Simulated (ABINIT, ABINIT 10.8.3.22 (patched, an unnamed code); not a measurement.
# A GW run on MgS (Niningerite) in ABINIT, with inputs changed

Aim: change inputs of a GW run on MgS (Niningerite) and see what moves.

Calculated with ABINIT 10.8.3.22 (patched build); LDA and many-body steps on it, plane waves.

## 1. Starting point

The structure is cubic, space group Fm-3m (No. 225). The conventional cell has a = 5.203 Å, b = 5.203 Å, c = 5.203 Å, α = 90.00°, β = 90.00°, γ = 90.00°. Nearest to Mg lie 6 S at 2.60 Å. Nearest to S lie 6 Mg at 2.60 Å. Farther neighbours and most contacts between anions are not listed.

The cell and positions come from the Crystallography Open Database and are kept as given unless a step says otherwise.

## 2. Screening, 4×4×4 mesh, 50 bands, screening to 141.5 eV

This step: ABINIT 10.8.3.22 (patched build); RPA screening on LDA, plane waves, norm-conserving pseudopotentials.

The RPA dielectric matrix is built and inverted for each q.

Input file run.abi:

```
acell 3*1.0 Angstrom
rprim 
  0.000000000000 2.601650000000 2.601650000000
  2.601650000000 0.000000000000 2.601650000000
  2.601650000000 2.601650000000 0.000000000000
ntypat 2
znucl 12 16
natom 2
typat 1 2
xred 
  0.000000000000 0.000000000000 0.000000000000
  0.500000000000 0.500000000000 0.500000000000
pp_dirpath "pseudos"
pseudos "Mg.upf, S.upf"
ecut 38
ngkpt 4 4 4
nshiftk 1
shiftk 0 0 0
kptopt 1
chksymbreak 0
istwfk *1
occopt 1
irdwfk 1
optdriver 3
nband 50
ecuteps 5.2
inclvkb 2
awtr 1
symchi 1
indata_prefix "in"
outdata_prefix "out"
tmpdata_prefix "tmp"
```

Command:

```bash
> abinit run.abi > log
```

The program printed:

```text
.Version 10.8.3.22 of ABINIT. v10.8.2 released Aug 2026.

 Symmetries : space group Fm -3 m (#225); Bravais cF (face-center cubic)
[... echo of the input left out ...]
== DATASET  1 ==================================================================
-   mpi_nproc: 1, omp_nthreads: -1 (-1 if OMP is not activated)

--- !DatasetInfo
iteration_state: {dtset: 1, }
dimensions: {natom: 2, nkpt: 8, mband: 50, nsppol: 1, nspinor: 1, nspden: 1, mpw: 2698, }
cutoff_energies: {ecut:  38.0, pawecutdg:  -1.0, }
electrons: {nelect:   1.60000000E+01, charge:   0.00000000E+00, occopt:   1.00000000E+00, tsmear:   1.00000000E-02, }

 SCREENING: Calculation of the susceptibility and dielectric matrices

 Based on a program developped by R.W. Godby, V. Olevano, G. Onida, and L. Reining.
 Incorporated in ABINIT by V. Olevano, G.-M. Rignanese, and M. Torrent.
.Using double precision arithmetic ; gwpc =  8

[... cell and pseudopotentials left out ...]
--------------------------------------------------------------------------------

 ==== K-mesh for the wavefunctions ====
 Number of points in the irreducible wedge :     8
[... list of points left out ...]
 Together with 48 symmetry operations and time-reversal symmetry
 yields    64 points in the full Brillouin Zone.

 ==== Q-mesh for the screening function ====
 Number of points in the irreducible wedge :     8
[... list of points left out ...]
 Together with 48 symmetry operations and time-reversal symmetry
 yields    64 points in the full Brillouin Zone.

 setmesh: FFT mesh size selected  =    27x   27x   27
          total number of points  =        19683

 vcoul_init : cutoff-mode = AUXILIARY_FUNCTION
 q-points for optical limit:   1
     1)      0.000010    0.000020    0.000030

- screening: taking advantage of time-reversal symmetry
- Maximum band index for partially occupied states nbvw = 8
- Remaining bands to be divided among processors   nbcw = 42
- Number of bands treated by each node ~42

 Number of electrons calculated from density =   16.0000; Expected =   16.0000
 average of density, n =  0.067320
 r_s =    1.5249
 omega_plasma =   25.0282 [eV]

 calculating chi0 at frequencies [eV] :
  1    0.000000E+00    0.000000E+00
  2    0.000000E+00    2.502816E+01

--------------------------------------------------------------------------------
  q-point number  1        q = ( 0.000000, 0.000000, 0.000000) [r.l.u.]
--------------------------------------------------------------------------------
[... chi0 elements left out ...]
 For q-point:  0.000010 0.000020 0.000030
  dielectric constant =   6.5251
  dielectric constant without local fields =   7.5165

  Average fulfillment of the sum rule on Im[epsilon] for q-point    1 :     48.43  [%]
[... wings left out ...]
  q-point number  2        q = ( 0.250000, 0.000000, 0.000000) [r.l.u.]
--------------------------------------------------------------------------------
[... chi0 elements left out ...]
  Average fulfillment of the sum rule on Im[epsilon] for q-point    2 :     58.71  [%]

 [... 6 further q-points ...]
```

It took 15 s on 1 MPI rank of Arm Neoverse V2, shared host; peak memory 0.21 GiB.

Numbers from this step:

* ε∞ with local fields, on this mesh, along the program's q direction: 6.525
* the same without local fields: 7.516
* plasma frequency: 25.03 eV
* plane waves in the screening matrix: 137

Local fields lower ε∞ by 13 %. On a Γ-centred mesh this coarse the value itself is usually too large, while a short band sum pulls it down.

## 3. Base

The self-energy is evaluated for the states that the input lists, and the levels follow from it, in one-shot runs by the linearised quasiparticle equation.

This step: G0W0 on LDA, plane waves, norm-conserving pseudopotentials.

run.abi, as its differences from that of step 2:

```diff
@@ -23,8 +23,17 @@
 irdwfk 1
-optdriver 3
+optdriver 4
 nband 50
+gwcalctyp 0
+ecutsigx 38
+symsigma 1
+nkptgw 2
+kptgw 
+  0.0000000000 0.0000000000 0.0000000000
+  0.5000000000 0.5000000000 0.0000000000
+bdgw 
+  6 12
+  7 10
 ecuteps 5.2
-inclvkb 2
-awtr 1
-symchi 1
+irdscr 1
+ppmodel 1
 indata_prefix "in"
```

Command:

```bash
> abinit run.abi > log
```

The program printed:

```text
.Version 10.8.3.22 of ABINIT. v10.8.2 released Aug 2026.

 Symmetries : space group Fm -3 m (#225); Bravais cF (face-center cubic)
[... echo of the input left out ...]
== DATASET  1 ==================================================================
-   mpi_nproc: 1, omp_nthreads: -1 (-1 if OMP is not activated)

--- !DatasetInfo
iteration_state: {dtset: 1, }
dimensions: {natom: 2, nkpt: 8, mband: 50, nsppol: 1, nspinor: 1, nspden: 1, mpw: 2698, }
cutoff_energies: {ecut:  38.0, pawecutdg:  -1.0, }
electrons: {nelect:   1.60000000E+01, charge:   0.00000000E+00, occopt:   1.00000000E+00, tsmear:   1.00000000E-02, }

 SIGMA: Calculation of the GW corrections

 Based on a program developped by R.W. Godby, V. Olevano, G. Onida, and L. Reining.
 Incorporated in ABINIT by V. Olevano, G.-M. Rignanese, and M. Torrent.
.Using double precision arithmetic ; gwpc =  8

[... cell and pseudopotentials left out ...]
--------------------------------------------------------------------------------

 ==== K-mesh for the wavefunctions ====
 Number of points in the irreducible wedge :     8
[... list of points left out ...]
 Together with 48 symmetry operations and time-reversal symmetry
 yields    64 points in the full Brillouin Zone.

 ==== Q-mesh for screening function ====
 Number of points in the irreducible wedge :     8
[... list of points left out ...]
 Together with 48 symmetry operations and time-reversal symmetry
 yields    64 points in the full Brillouin Zone.

 vcoul_init : cutoff-mode = AUXILIARY_FUNCTION
 q-points for optical limit:   1
     1)      0.000010    0.000020    0.000030
 setmesh: FFT mesh size selected  =    40x   40x   40
          total number of points  =        64000

 Number of electrons calculated from density =   16.0000; Expected =   16.0000
 average of density, n =  0.067320
 r_s =    1.5249
 omega_plasma =   25.0282 [eV]

 === KS Band Gaps ===
  >>>> For spin  1
   Minimum direct gap =   3.4763 [eV], located at k-point      :   0.0000  0.0000  0.0000
   Fundamental gap    =   2.5588 [eV], Top of valence bands at :   0.0000  0.0000  0.0000
                                       Bottom of conduction at :   0.5000  0.5000  0.0000
 SIGMA fundamental parameters:
 PLASMON POLE MODEL  1
 number of plane-waves for SigmaX                 2685
 number of plane-waves for SigmaC and W            137
 number of plane-waves for wavefunctions          2685
 number of bands                                    50
 number of independent spin polarizations            1
 number of spinorial components                      1
 number of k-points in IBZ                           8
 number of q-points in IBZ                           8
 number of symmetry operations                      48
 number of k-points in BZ                           64
 number of q-points in BZ                           64
 number of frequencies for dSigma/dE                 9
 frequency step for dSigma/dE [eV]                0.25
 number of omega for Sigma on real axis              0
 max omega for Sigma on real axis  [eV]           0.00
 zcut for avoiding poles [eV]                     0.10

 EPSILON^-1 parameters (SCR file):
 dimension of the eps^-1 matrix on file            137
 dimension of the eps^-1 matrix used               137
 number of plane-waves for wavefunctions          2685
 number of bands                                    50
 number of q-points in IBZ                           8
 number of frequencies                               2
 number of real frequencies                          1
 number of imag frequencies                          1

 matrix elements of self-energy operator (all in [eV])

 Perturbative Calculation

--- !SelfEnergy_ee
iteration_state: {dtset: 1, }
kpoint     : [   0.000,    0.000,    0.000, ]
spin       : 1
KS_gap     :    3.476
QP_gap     :    5.109
Delta_QP_KS:    1.633
data: !SigmaeeData |
     Band     E0 <VxcDFT>   SigX SigC(E0)      Z dSigC/dE  Sig(E)    E-E0       E
        6   4.124 -13.284 -16.382   2.080   0.783  -0.277 -14.081  -0.797   3.327
        7   4.124 -13.284 -16.382   2.080   0.783  -0.277 -14.081  -0.797   3.327
        8   4.124 -13.284 -16.382   2.080   0.783  -0.277 -14.081  -0.797   3.327
        9   7.600 -11.356  -6.443  -3.879   0.809  -0.237 -10.521   0.836   8.436
       10  11.957  -9.766  -4.442  -4.155   0.810  -0.234  -8.818   0.948  12.904
       11  11.957  -9.766  -4.442  -4.155   0.810  -0.234  -8.818   0.948  12.904
       12  11.957  -9.766  -4.442  -4.155   0.810  -0.234  -8.818   0.948  12.904

--- !SelfEnergy_ee
iteration_state: {dtset: 1, }
kpoint     : [   0.500,    0.500,    0.000, ]
spin       : 1
KS_gap     :    4.261
QP_gap     :    6.079
Delta_QP_KS:    1.818
data: !SigmaeeData |
     Band     E0 <VxcDFT>   SigX SigC(E0)      Z dSigC/dE  Sig(E)    E-E0       E
        7   2.422 -12.459 -16.032   2.452   0.778  -0.285 -13.332  -0.872   1.550
        8   2.422 -12.459 -16.032   2.452   0.778  -0.285 -13.332  -0.872   1.550
        9   6.683 -10.852  -6.192  -3.503   0.817  -0.224  -9.906   0.946   7.629
       10   8.392  -8.957  -4.414  -3.654   0.821  -0.217  -8.227   0.730   9.121

== END DATASET(S) ==============================================================
================================================================================

 -outvars: echo values of variables after computation  --------
           etotal      0.0000000000E+00
            nband          50
             nkpt           8
          spgroup         225
 [... the other variables as echoed above ...]

 Calculation completed.
```

The job ended after 6.5 s (1 MPI rank; peak memory 0.22 GiB).

Numbers from this step:

| Property | Result |
| --- | --- |
| G0W0 gap on the points computed | 4.302 eV |
| starting gap on the mesh | 2.559 eV |
| k of the valence top | 0, 0, 0 |
| k of the conduction bottom | 0.5, 0.5, 0 |
| Z at the valence top | 0.783 |
| Z at the conduction bottom | 0.817 |
| least direct G0W0 gap on the computed points | 5.109 eV |

The gap on the mesh goes from 2.56 eV to 4.30 eV, a correction of +1.74 eV.

## 4. Fewer bands in the self-energy

run.abi, as its differences from that of step 3:

```diff
@@ -24,3 +24,3 @@
 optdriver 4
-nband 50
+nband 28
 gwcalctyp 0
```

Command:

```bash
> abinit run.abi > log
```

The program printed:

```text
.Version 10.8.3.22 of ABINIT. v10.8.2 released Aug 2026.

 Symmetries : space group Fm -3 m (#225); Bravais cF (face-center cubic)
[... echo of the input left out ...]
== DATASET  1 ==================================================================
-   mpi_nproc: 1, omp_nthreads: -1 (-1 if OMP is not activated)

--- !DatasetInfo
iteration_state: {dtset: 1, }
dimensions: {natom: 2, nkpt: 8, mband: 28, nsppol: 1, nspinor: 1, nspden: 1, mpw: 2698, }
cutoff_energies: {ecut:  38.0, pawecutdg:  -1.0, }
electrons: {nelect:   1.60000000E+01, charge:   0.00000000E+00, occopt:   1.00000000E+00, tsmear:   1.00000000E-02, }

 SIGMA: Calculation of the GW corrections

 Based on a program developped by R.W. Godby, V. Olevano, G. Onida, and L. Reining.
 Incorporated in ABINIT by V. Olevano, G.-M. Rignanese, and M. Torrent.
.Using double precision arithmetic ; gwpc =  8

[... cell and pseudopotentials left out ...]
--------------------------------------------------------------------------------

 ==== K-mesh for the wavefunctions ====
 Number of points in the irreducible wedge :     8
[... list of points left out ...]
 Together with 48 symmetry operations and time-reversal symmetry
 yields    64 points in the full Brillouin Zone.

 ==== Q-mesh for screening function ====
 Number of points in the irreducible wedge :     8
[... list of points left out ...]
 Together with 48 symmetry operations and time-reversal symmetry
 yields    64 points in the full Brillouin Zone.

 vcoul_init : cutoff-mode = AUXILIARY_FUNCTION
 q-points for optical limit:   1
     1)      0.000010    0.000020    0.000030
 setmesh: FFT mesh size selected  =    40x   40x   40
          total number of points  =        64000

 Number of electrons calculated from density =   16.0000; Expected =   16.0000
[...]
number of omega for Sigma on real axis              0
 max omega for Sigma on real axis  [eV]           0.00
 zcut for avoiding poles [eV]                     0.10

 EPSILON^-1 parameters (SCR file):
 dimension of the eps^-1 matrix on file            137
 dimension of the eps^-1 matrix used               137
 number of plane-waves for wavefunctions          2685
 number of bands                                    50
 number of q-points in IBZ                           8
 number of frequencies                               2
 number of real frequencies                          1
 number of imag frequencies                          1

 matrix elements of self-energy operator (all in [eV])

 Perturbative Calculation

--- !SelfEnergy_ee
iteration_state: {dtset: 1, }
kpoint     : [   0.000,    0.000,    0.000, ]
spin       : 1
KS_gap     :    3.476
QP_gap     :    5.094
Delta_QP_KS:    1.618
data: !SigmaeeData |
     Band     E0 <VxcDFT>   SigX SigC(E0)      Z dSigC/dE  Sig(E)    E-E0       E
        6   4.124 -13.284 -16.382   2.403   0.786  -0.272 -13.830  -0.546   3.578
        7   4.124 -13.284 -16.382   2.403   0.786  -0.272 -13.830  -0.546   3.578
        8   4.124 -13.284 -16.382   2.403   0.786  -0.272 -13.830  -0.546   3.578
[...]
--- !SelfEnergy_ee
iteration_state: {dtset: 1, }
kpoint     : [   0.500,    0.500,    0.000, ]
spin       : 1
KS_gap     :    4.261
QP_gap     :    6.064
Delta_QP_KS:    1.803
data: !SigmaeeData |
     Band     E0 <VxcDFT>   SigX SigC(E0)      Z dSigC/dE  Sig(E)    E-E0       E
[...]
9   6.683 -10.852  -6.192  -3.275   0.820  -0.220  -9.717   1.135   7.818
       10   8.392  -8.957  -4.414  -3.392   0.824  -0.213  -8.008   0.949   9.341

== END DATASET(S) ==============================================================
================================================================================

 -outvars: echo values of variables after computation  --------
           etotal      0.0000000000E+00
            nband          28
             nkpt           8
          spgroup         225
 [... the other variables as echoed above ...]

 Calculation completed.
```

Wall time 4.5 s (1 MPI rank); peak memory 0.18 GiB.

Numbers from this step:

```
G0W0 gap on the points computed              : 4.24 eV
starting gap on the mesh                     : 2.559 eV
k of the valence top                         : 0, 0, 0
k of the conduction bottom                   : 0.5, 0.5, 0
Z at the valence top                         : 0.786
Z at the conduction bottom                   : 0.82
least direct G0W0 gap on the computed points : 5.094 eV
```

## 5. Contour deformation on a plasmon-pole file

run.abi, as its differences from that of step 4:

```diff
@@ -24,4 +24,4 @@
 optdriver 4
-nband 28
-gwcalctyp 0
+nband 50
+gwcalctyp 2
 ecutsigx 38
@@ -37,3 +37,2 @@
 irdscr 1
-ppmodel 1
 indata_prefix "in"
```

Command:

```bash
> abinit run.abi > log
```

The program printed:

```text
.Version 10.8.3.22 of ABINIT. v10.8.2 released Aug 2026.

 Symmetries : space group Fm -3 m (#225); Bravais cF (face-center cubic)
================================================================================
 Values of the parameters that define the memory need of the present run
     intxc =       0    ionmov =       0      iscf =       7    lmnmax =       6
     lnmax =       6     mgfft =      40  mpssoang =       3    mqgrid =    3001
     natom =       2  nloc_mem =       1    nspden =       1   nspinor =       1
    nsppol =       1      nsym =      48    n1xccc =    2501    ntypat =       2
    occopt =       1   xclevel =       1
-    mband =          50        mffmem =           1         mkmem =           8
       mpw =        2698          nfft =       64000          nkpt =           8
================================================================================
  Rough estimation (10% accuracy) of disk space for files :
================================================================================

--------------------------------------------------------------------------------
------------- Echo of variables that govern the present computation ------------
--------------------------------------------------------------------------------
 -outvars: echo values of preprocessed input variables --------
            acell      1.8897261259E+00  1.8897261259E+00  1.8897261259E+00 Bohr

             bdgw           6      12       7      10
      chksymbreak           0
             ecut      3.80000000E+01 Hartree
          ecuteps      5.20000000E+00 Hartree
         ecutsigx      3.80000000E+01 Hartree
          ecutwfn      3.80000000E+01 Hartree
-          fftalg         112
        gwcalctyp           2
           irdscr           1
[...]
1)      0.000010    0.000020    0.000030
 setmesh: FFT mesh size selected  =    40x   40x   40
          total number of points  =        64000

 Number of electrons calculated from density =   16.0000; Expected =   16.0000
 average of density, n =  0.067320
 r_s =    1.5249
 omega_plasma =   25.0282 [eV]

 === KS Band Gaps ===
  >>>> For spin  1
   Minimum direct gap =   3.4763 [eV], located at k-point      :   0.0000  0.0000  0.0000
   Fundamental gap    =   2.5588 [eV], Top of valence bands at :   0.0000  0.0000  0.0000
                                       Bottom of conduction at :   0.5000  0.5000  0.0000
 SIGMA fundamental parameters:
 CONTOUR DEFORMATION
 number of plane-waves for SigmaX                 2685
 number of plane-waves for SigmaC and W            137
 number of plane-waves for wavefunctions          2685
 number of bands                                    50
 number of independent spin polarizations            1
 number of spinorial components                      1
 number of k-points in IBZ                           8
 number of q-points in IBZ                           8
 number of symmetry operations                      48
 number of k-points in BZ                           64
 number of q-points in BZ                           64
 number of frequencies for dSigma/dE                 9
 frequency step for dSigma/dE [eV]                0.25
 number of omega for Sigma on real axis              0
 max omega for Sigma on real axis  [eV]           0.00
 zcut for avoiding poles [eV]                     0.10

 EPSILON^-1 parameters (SCR file):
 dimension of the eps^-1 matrix on file            137
 dimension of the eps^-1 matrix used               137
 number of plane-waves for wavefunctions          2685
 number of bands                                    50
 number of q-points in IBZ                           8
 number of frequencies                               2
 number of real frequencies                          1
 number of imag frequencies                          1

 matrix elements of self-energy operator (all in [eV])

 Perturbative Calculation

--- !ERROR
message: |
    Fatal error

--- from the log ---
Fatal error
```

The job ended after 2 s (1 MPI rank; peak memory 0.19 GiB).

The run stopped with an error after 2 s.

The fault put into this input: contour deformation on a plasmon-pole file.

## 6. The runs together

Times are wall times on 1 MPI rank of Arm Neoverse V2, shared host, good to a factor of about two. A run's time includes the screening step that it read.

| run | mesh | bands | screening cutoff (eV) | DFT gap (eV) | gap on the mesh (eV) | direct (eV) | ε∞ used | time |
| --- | --- | --- | --- | --- | --- | --- | --- | --- |
| base | 4×4×4 | 50 | 141.5 | 2.559 | 4.302 | 5.109 | 6.53 | 22 s |
| fewer bands in the self-energy | 4×4×4 | 28 | 141.5 | 2.559 | 4.240 | 5.094 | 6.53 | 20 s |

## 7. What came out

| Item | Value |
| --- | --- |
| base | 4.302 eV |
| fewer bands in the self-energy | 4.240 eV |
| known limits | not at the basis limit; coarse k mesh |

In words: Fewer bands in the self-energy: −0.062 eV against base (keys changed: nband). Bands and cutoff are finite, so the gap is not at the basis limit. The miss can reach some tenths of an eV and take either sign; the mesh is an error of its own. In the G0W0 runs levels were corrected at 2 k points alone, so a gap called «on the mesh» is the least over those, and an edge elsewhere would be missed. The 4×4×4 mesh is coarse for this cell, which bears on the long-range parts of exchange and screening.

[Paths, hosts, dates, memory and timing lines, banners, echoed tables and standing remarks are left out of the program output.]

[Logs are printed without paths, hosts, clocks, repeated set-up lines and the standing remarks that a program may print on its own settings, such as how far it seeks lower states.]

[Runs of the session that timed out or met a known fault of the program may be left out.]

[Hosts, paths, dates, database ids (printed as entryN), source tags and the programs' standing remarks are cut or masked in the printed files.]

[G0W0 gaps are taken among the corrected bands and points alone; a level outside them can change the order at an edge.]

[Where the unnamed code stands beside ABINIT at settings called matched, ABINIT's density can come from a denser mesh and the files from another edition; pairs whose starting gaps differed by over 0.03 eV were left out, so agreement reads better than it is.]
